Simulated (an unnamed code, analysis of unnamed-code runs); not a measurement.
# The antisite P_B in BP (F-43m) at charge +1, part 2 of 2

Aim: the structure, spin and electronic states of P_B in BP (F-43m) with charge +1. The model is a cell of 64 host atoms with 1 B taken out and 1 P put in.

unnamed code; plane-wave PAW DFT, LDA; relaxation and single points of a defect supercell at fixed charge in a uniform background.

So far: The structure; Relaxing the atoms, LDA.

## 3. Single point on the relaxed structure

Level of this step: plane-wave PAW DFT, LDA; single point of a charged defect supercell on the structure relaxed with LDA (unnamed code).

The relaxed structure is kept and the sampling changed to a 2×2×2 shifted mesh. This run also reports how far each state near the gap is spread, and the spin density at the nuclei.

The sampling is now a 2×2×2 shifted mesh.

qp1_M1.point/input.yaml reads:

```yaml
crystal:
  checkpoint: "../qp1_M1.relax_smeared.run"
  host: checkpoint
total_charge: 1
basis:
  ecutwfc: 420
  xc_grid: 2
hamiltonian:
  xc: lda
kpoints:
  mp_grid: { grid: [2, 2, 2], shift: [0.5, 0.5, 0.5] }
magnetization:
  spin_polarized: true
  initial_magnetization: 1
  spin_locking: { lock_magnetization: hard }
scf:
  occupations: { method: fermi_dirac, width: 0.01 }
  max_iter: 80
output:
  forces: true
  eigenvalues: true
  charged_corrections:
    epsilon: 9.3
    static_epsilon: 9.45
    defect_position: [0.5, 0.5, 0.5]
  eigenstates: { localisation: true }
  populations: true
  efg: {}
  band_densities: [{ bands: [v1, v1] }, { bands: [c1, c1] }]
  write_density: true
  write_potential: true
  volumetric_format: npy
  elf: true
checkpoint:
  write: "../qp1_M1.point.run"
  compress: false
  write_wavefunctions: false
  write_every: 100000
```

Run with:

```
$ dft run input.yaml --threads 4 --pin off --max-ram 7536MiB --backend cpu --events-out ev --progress --plain --runs-dir out
```

Numbers of over 12 decimals in the logs are rounded to 6 here.

Output:

```text
[...]
Warning: at least one further symmetry operation maps every atom of the structure, as the run holds it, onto an atom to within 1.14e-5 (fractional), and is not used: to satisfy it, and what else the atoms miss by up to 2.00e-5, twice [...]
crystal.checkpoint: the structure is that of <dir>, a `relax` run, at its step 5: its result, under lda at a charge of 1 e; 64 atoms read, 0 with a starting moment; no density is read with it (checkpoint.read); crystal.structure_sha256 for this input is
[...]
Crystal: 64 atoms, lattice volume = 724.303 Å³
Basis set: ecut = 420 eV, 14147 PW (Γ), exchange–correlation on 128×128×128 points (8 copies of the dense FFT grid, shifted against one another)
Bands: 193, of which v1, the nominal top of the filled ones, is band 129 counted from 1 (128 counted from 0)
Symmetry: 1 space group operations
[...]
k-points: 4 of 8 (time reversal used)
[...]
Starting moments: Σ|m| = 1 μB on 64 of 64 sites
[...]
SCF iter   1: F=—  HF=-28663.482995 eV  |F-HF|=—  |Δ(HF+E_count)|=         —  Δρ=4.84e-2 (↑4.78e-2 ↓4.84e-2)  dr2=7.69e1  dr2_m=4.88e-3  M=1.000 μB ∫|m|=1.000 μB  β_m=0.30  ethr=3.10e-3  ⟨swp⟩=6.0  Hψ=7098  notcnv=0  defer=364
[...]
spin=Collinear: Resta preconditioning applied to the charge; magnetization (m = ρ↑ − ρ↓) channel mixes plain (no charge-response kernel on spin).
SCF iter   2: F=—  HF=-28647.456762 eV  |F-HF|=—  |Δ(HF+E_count)|=    1.60e1  Δρ=3.18e-2 (↑3.13e-2 ↓3.18e-2)  dr2=3.14e1  dr2_m=3.64e-3  M=1.000 μB ∫|m|=1.000 μB  β_m=0.56  ethr=3.10e-3  ⟨swp⟩=2.5  Hψ=2863  notcnv=0  defer=456
[...]
SCF iter   9: F=-28635.883961 eV  HF=-28635.883961 eV  |F-HF|=1.57e-9  |Δ(HF+E_count)|=   1.15e-8  Δρ=5.07e-7 (↑5.07e-7 ↓3.44e-7)  dr2=5.15e-9  dr2_m=2.54e-10  M=1.000 μB ∫|m|=1.010 μB  ethr=3.89e-11  ⟨swp⟩=24.8  Hψ=15815  notcnv=0
SCF 1 converged in 9 iterations: F = -28635.883961 eV  dr2 = 5.15e-9
[...]
SCF converged after 9 iterations
Stability checked in part: among states of this total moment the steps that led to this state did not find it unstable. No probe was made; neither looks for a lower state of another moment (fixed_total_moment; see scf.lower_state_search)
Magnetization: 1.0000 μB (129.0000 up, 128.0000 down)
Absolute magnetization: 1.0108 μB (∫|ρ↑−ρ↓|, with the PAW one-centre terms)
[...]
Per-site moments (μB) at R_I (Å): [(0.00465168, 0.802700), (0.00134994, 0.800138), (0.0013496, 0.800134), [... 61 left out ...]
Free energy (F): -28635.883961 eV
[...]
Internal energy: -28635.883961 eV  (E = F + TS)
E sigma→0 (E₀):  -28635.883961 eV
Fermi energy:    10.725866 (↑ 10.892785, ↓ 9.967438) eV
[...]
--- Forces (eV/Å), atoms counted from 1 ---
  atom   1  B     -0.00008326     0.00010559    -0.00022136
  atom   2  B     -0.00656409    -0.01896257     0.01884651
  [... 5 atoms left out ...]
  atom   8  P      0.11660755     0.11622645    -0.11600491
  [... 18 atoms left out ...]
  atom  27  B     -0.03531713     0.03512831     0.05063399
  [... 3 atoms left out ...]
  atom  31  P      0.11692960    -0.11632360     0.11634065
  [... 10 atoms left out ...]
  atom  42  B     -0.05053826     0.03498932     0.03488625
  [... 1 atom left out ...]
  atom  44  B      0.03502322    -0.05047406     0.03478344
  [... 1 atom left out ...]
  atom  46  P     -0.11638677    -0.11634898    -0.11605095
  [... 6 atoms left out ...]
  atom  53  P     -0.11602040     0.11581677     0.11663851
  [... 3 atoms left out ...]
  atom  57  P     -0.00039181     0.00031268     0.00051361
  atom  58  B      0.05029783     0.03558572    -0.03571749
  atom  59  B      0.03507232     0.03442708    -0.05045738
  [... 5 atoms left out ...]
  max |Σ_I F_I| component: 1.91e-6 eV/Å
--- PAW observables at the nuclei: V_zz in 10²¹ V/m², potentials from the cell's mean, atoms counted from 1 ---
  [... 14 lines on atoms farther from the defect left out ...]
  atom   8  P  V_zz =    +8.562634   η = 0.0001   by run symmetry: allowed
            electrostatic potential = -1495.919283 V   contact ρ = 15877.253317 e/Å³   contact ρ_s (e/Å³): all electrons +0.278833, valence +0.275185
  [... 36 lines on atoms farther from the defect left out ...]
  atom  27  B  V_zz =    +0.265255   η = 0.0026   by run symmetry: allowed
[...]
atom  31  P  V_zz =    +8.562673   η = 0.0001   by run symmetry: allowed
[...]
atom  42  B  V_zz =    +0.265331   η = 0.0031   by run symmetry: allowed
[...]
atom  44  B  V_zz =    +0.265304   η = 0.0031   by run symmetry: allowed
[...]
atom  46  P  V_zz =    +8.562731   η = 0.0000   by run symmetry: allowed
[...]
atom  53  P  V_zz =    +8.562221   η = 0.0001   by run symmetry: allowed
[...]
atom  57  P  V_zz =    +0.000618   η = 0.9086   by run symmetry: allowed
[...]
atom  58  B  V_zz =    +0.265082   η = 0.0021   by run symmetry: allowed
[...]
atom  59  B  V_zz =    +0.265362   η = 0.0034   by run symmetry: allowed
[...]
--- Charged-cell corrections in eV (Makov–Payne, q = +1.000 e, ε = 9.300 of the electrons, 9.450 with the ions) ---
[...]
E_corr1          = +0.244589  (monopole, q²α_M/2εL)
  F Makov-Payne    = n/a  (the rows are of the electrons' constant alone; dft place-levels tells what screens the charge)
[...]
--- Band table (eV; the first three rows and the last of 8) ---
[...]
[... further k-points left out ...]
--- Löwdin populations: 64 sites ---
  site symbol       q [e]    m [muB]
     0      B      3.7039     0.0123
     1      B      3.7003     0.0046
  [... 5 atoms left out ...]
     7      P      4.2690     0.0620
  [... 18 atoms left out ...]
    26      B      3.7147     0.0040
  [... 3 atoms left out ...]
    30      P      4.2689     0.0620
  [... 10 atoms left out ...]
    41      B      3.7147     0.0040
  [... 1 atom left out ...]
    43      B      3.7147     0.0039
  [... 1 atom left out ...]
    45      P      4.2690     0.0620
  [... 6 atoms left out ...]
    52      P      4.2690     0.0620
  [... 3 atoms left out ...]
    56      P      4.7372     0.1293
    57      B      3.7147     0.0040
    58      B      3.7147     0.0040
  [... 5 atoms left out ...]
  spilling = 0.008708 (of n_electrons = 257.000000)
--- Band densities, each state counted as filled ---
  window                                       electrons  max residual (eV)  cut levels
  bands: [v1, v1]                    1.000000 + 1.000000             2.4e-4           0
  bands: [c1, c1]                    1.000000 + 1.000000             2.9e-4           8
```

Wall time 97 s (4 threads of Arm Neoverse V1, shared host); peak memory 3 GiB.

Under LDA at a 2×2×2 shifted mesh the largest force component on this structure is 0.12 eV/Å, so it isn't at rest in these settings.

From eigenstates.tsv, first k-point; energies on the run's zero. The participation number counts the atoms that a state is spread over, of 64; bands count from 0.

```
spin  band  energy (eV)  occupation  participation  largest share on  share
down   122        8.103        1.00           50.4               B33   0.04
down   123        8.454        1.00           53.7                B1   0.04
down   124        8.454        1.00           53.7                B1   0.04
down   125        8.482        1.00           54.0                B9   0.03
down   126        9.167        1.00           62.8                B1   0.02
down   127        9.167        1.00           62.8               B49   0.02
down   128       10.761        0.00           34.4               P57   0.08
down   129       11.127        0.00           48.2               P57   0.07
down   130       11.127        0.00           48.3               P57   0.07
down   131       11.514        0.00           43.7                P8   0.07
down   132       11.574        0.00           49.7               P57   0.06
  up   123        8.441        1.00           53.5                B1   0.04
  up   124        8.441        1.00           53.5                B1   0.04
  up   125        8.470        1.00           54.0                B9   0.03
  up   126        9.154        1.00           62.7                B1   0.02
  up   127        9.154        1.00           62.7               B49   0.02
  up   128       10.691        1.00           33.2               P57   0.08
  up   129       11.102        0.00           46.0               P57   0.08
  up   130       11.102        0.00           46.0               P57   0.08
  up   131       11.472        0.00           40.4                P8   0.08
  up   132       11.539        0.00           48.8               P57   0.06
  up   133       11.539        0.00           48.8               P57   0.06
```

Under LDA at the first k-point of a 2×2×2 shifted mesh, the highest filled state is spin up, spread over 33 of 64 atoms, and the lowest empty one, 0.07 eV above it, is spin down, spread over 34 of 64 atoms.

Valence electrons by atom (Löwdin), nearest atoms first, with the excess over far atoms of the same element, which can also hold differences between inequivalent host sites (the log counts sites from 0):

```
atom  distance from the centre (Å)  electrons  excess
 P57                          0.01      4.737   0.526
 P46                          2.17      4.269   0.058
 P31                          2.17      4.269   0.058
 P53                          2.18      4.269   0.058
  P8                          2.18      4.269   0.058
 B59                          3.20      3.715   0.011
 B42                          3.20      3.715   0.011
 B58                          3.20      3.715   0.011
```

The largest moments in the atoms' spheres: P57 0.06, P46 0.02, P53 0.02, P8 0.02, P31 0.02, B9 0.01 μB.

Contact couplings A = (2/3) μ0 ge μB gN μN ρs / (2S h), for each element's most abundant magnetic isotope:

```
atom  isotope  distance from the centre (Å)  contact spin density (e/Å³)  A (MHz)
 P57      31P                          0.01                         4.29   1152.5
 P46      31P                          2.17                        0.279     74.9
  P8      31P                          2.18                        0.279     74.8
 P53      31P                          2.18                        0.279     74.8
 P31      31P                          2.17                        0.279     74.8
  B9      11B                          6.35                        0.209     44.3
 B17      11B                          6.34                        0.209     44.3
 B33      11B                          6.35                        0.209     44.3
 B25      11B                          4.49                        0.160     34.1
 B41      11B                          4.49                        0.160     34.1
```

Spin density in the ac plane at fractional y = 0.500, through the centre, with atoms of B and P within 0.45 Å of it.

Ten even steps from '0' (0.00 × 1e-2 e/Å³) to '9' (1.86 × 1e-2 e/Å³), each cell a mean:
```
2210000000011110000000012
2100000000011100000000011
0000100000000000000001000
0001100000000000000011000
0000000000000000000000000
0000000000000000000000000
0000000001100011100000000
0000000011100011110000000
0000000121111111211000000
0000000111246531111000000
1100000001498982000000011
1100000001782493000000011
1100000001695793000000011
1100000111379951111000001
0000000111123211111000000
0000000112100001210000000
0000000011100011100000000
0000000000000001000000000
0000000000000000000000000
0001100000000000000001000
0001100000000000000011000
1000000000000000000000001
2210000000011110000000012
2210000000011110000000022
```
Columns run along a (9.0 Å), rows up along c (9.0 Å). Atoms in or near the plane, at fractional coordinates: B at (0.00, 0.00), B at (0.25, 0.25), B at (0.00, 0.50), B at (0.25, 0.75), B at (0.50, 0.00), B at (0.75, 0.25), P at (0.50, 0.50), B at (0.75, 0.75).

ELF in the ac plane at fractional y = 0.500, through the centre, with atoms of B and P within 0.45 Å of it. It is the smooth field of the valence electrons, not physical close to the nuclei.

Ten even steps from '_' (0.02) to '@' (0.77), each cell a mean:
```
..++%%**::______::++%%**..--%%##==..____..==##%%--
##%%@@**==::..::--**@@@@##%%@@%%++--....--++%%@@%%
**####******++++****####**######****++++****######
--==++##@@%%##%%@@##++==----==**%%@@%%%%@@%%**==--
__..--##@@**==**@@##--..__..::++%%%%++==%%%%++::..
____::**##::__--##**::______..==##**____++##==..__
____--**%%==..==%%**::______..==####::::##%%++..__
..::==##@@%%##%%%%**--......::==##%%####@@%%**--..
++****######******++++++++++++++********####****++
##%%%%##++--::----++%%@@@@@@@@##==--::--==++##@@%%
==##@@**--..____::**@@%%==++@@%%==..____..==%%@@**
__==##++::______..**@@==____##%%--______..--####..
..++%%**::______..**@@++..::%%%%--..____..==##%%--
##%%@@**==::....::++@@@@##%%@@##==::....--++%%@@%%
**####****++====++++**########**++++==++****##%%##
--==++##@@%%##%%%%**==--------==##%%####@@%%**==--
__..--##@@##==##%%**::..____..==##%%++++%%%%++::__
____::**##::__--##**::______..==##**..__++##==..__
____--##%%==..==%%##--..____..++%%##::..##%%++::__
..::==##@@%%**%%@@##==::..::--**%%@@####@@@@**--..
==++**##%%##**######****++++****##%%####%%##****++
##%%%%**++==----++**%%%%##%%@@##++==----==++##%%%%
==##%%**--..__..--**@@%%==**@@%%==::____..==##@@**
__==##++::______..++##==__..**##--..______--**##..
```
Columns run along a (9.0 Å), rows up along c (9.0 Å). Atoms in or near the plane, at fractional coordinates: B at (0.00, 0.00), B at (0.25, 0.25), B at (0.00, 0.50), B at (0.25, 0.75), B at (0.50, 0.00), B at (0.75, 0.25), P at (0.50, 0.50), B at (0.75, 0.75).

Valence density in the ac plane at fractional y = 0.500, through the centre, with atoms of B and P within 0.45 Å of it. It is the smooth field of the valence electrons, not physical close to the nuclei.

Ten even steps from '_' (0.06 e/Å³) to '@' (0.70 e/Å³), each cell a mean:
```
%%@@**--..______..--**@@%%@@%%==::________::==%%@@
%%##++--::......::--++##%%%%**==::........::==**%%
========----::----==============------------======
..::--==++******++==--::....::--==++******++--::..
____::==##@@@@@@##==::______..::++%%@@@@@@++--..__
____..==%%@@**@@##--..________::++@@##**@@**::____
____..==##@@%%@@##--..________::++%%@@%%@@++::..__
__..::==**%%%%##++--....____..::==**%%%%##++--....
::----======--------------------------======------
****++--::......::--++##%%##**==::......::--==++**
@@@@**--..______..--##@@##%%@@++::______..::==##@@
**@@**--..______..--%%##..--@@++::________::==%%%%
%%@@**--..______..--%%%%==++@@++::________::==%%@@
%%##++--::..____..--**@@@@@@%%==::..____..::==**%%
========--::::::::--====++++==--::::::::----======
..::--==++++++++==--::......::::--==++**++==--::..
____::==##@@@@@@**--..________::==##@@@@%%++--..__
____..--##@@**@@##--..________::++@@##**@@++::____
____..==##@@%%@@##--..________::++@@@@%%@@**::..__
__..::==**%%%%%%**==::........--++##%%%%##++--....
::----==============----::::----==============--::
****++==::::..::::--++******++==--::....::--==++**
@@@@**--..______..--**@@@@@@%%==::..____..::==##@@
**@@**--..______..--**@@**%%@@==::________::==%%%%
```
Columns run along a (9.0 Å), rows up along c (9.0 Å). Atoms in or near the plane, at fractional coordinates: B at (0.00, 0.00), B at (0.25, 0.25), B at (0.00, 0.50), B at (0.25, 0.75), B at (0.50, 0.00), B at (0.75, 0.25), P at (0.50, 0.50), B at (0.75, 0.75).

From the caveats of place-levels on the LDA run of this state at a 2×2×2 shifted mesh, each cut to its opening words:

- charge +1 (1 μB): how wide its charge is, is not read beside other atoms or cores, and a band state would take no correction

## 4. Results

| Quantity | Value |
| --- | --- |
| charge | +1 |
| total moment | 1.00 μB, locked in the input |
| energy gained in the first finished relaxation of this state as set up | 3.83 eV, from the randomly displaced start |
| largest displacement from the ideal sites | 0.23 Å |
| neighbours of P57 | P 2.17, P 2.17, P 2.17, P 2.17, B 3.21, B 3.21, B 3.21, B 3.21, B 3.21, B 3.21, B 3.21, B 3.21, B 3.21, B 3.21 Å |
| move of P57 off its site | 0.00 Å |
| highest filled state at the first k-point | spin up, spread over 33 of 64 atoms |
| lowest empty state at the first k-point | 0.07 eV above it, spin down, spread over 34 of 64 atoms |

**Reading.** At charge +1 the cell relaxes by 3.83 eV from its start (a figure that depends in part on that start) in its first finished relaxation; after the last one (LDA) atoms stand up to 0.23 Å from the ideal sites; at the first k-point the highest filled state is spread over 33 of 64 atoms and the lowest empty one lies 0.07 eV above it. place-levels (LDA) holds charge +1 at 1 μB, and puts (+2/+1) at 0.48 eV and (+1/0) at 0.88 eV above the valence top, with a gap of 1.14 eV. The energy fell by 3.833 eV from the randomly displaced start; against the sites as typed, P53 ends farthest off, by 0.23 Å, once the mean shift is taken out. Against a neutral run at the same places, place-levels reads the difference in charge as wide (2.61 Å where it is widest against the cell, wide from 1.56 Å); the carrier so read can be that of either run. Under LDA the spin or a carrier reads as spread out; as far as it is, those hyperfine couplings shrink as the cell grows and aren't those of a centre alone. What this leaves open: the images are only 9.0 Å apart; LDA makes the gap too small and tends to spread out bound carriers; force components of up to 0.12 eV/Å remain in a run at the final settings.

[Logs are printed without paths, hosts, clocks, repeated set-up lines and the standing remarks that a program may print on its own settings, such as how far it seeks lower states.]

[Hosts, paths, dates, database ids (printed as entryN), source tags and the programs' standing remarks are cut or masked in the printed files.]

[A defect's name tells the site on which it was built; relaxed atoms can leave that site.]

[For some hosts the program warned that the k-mesh of the response run may be too coarse for force constants and the static dielectric constant; such warnings are not shown here.]
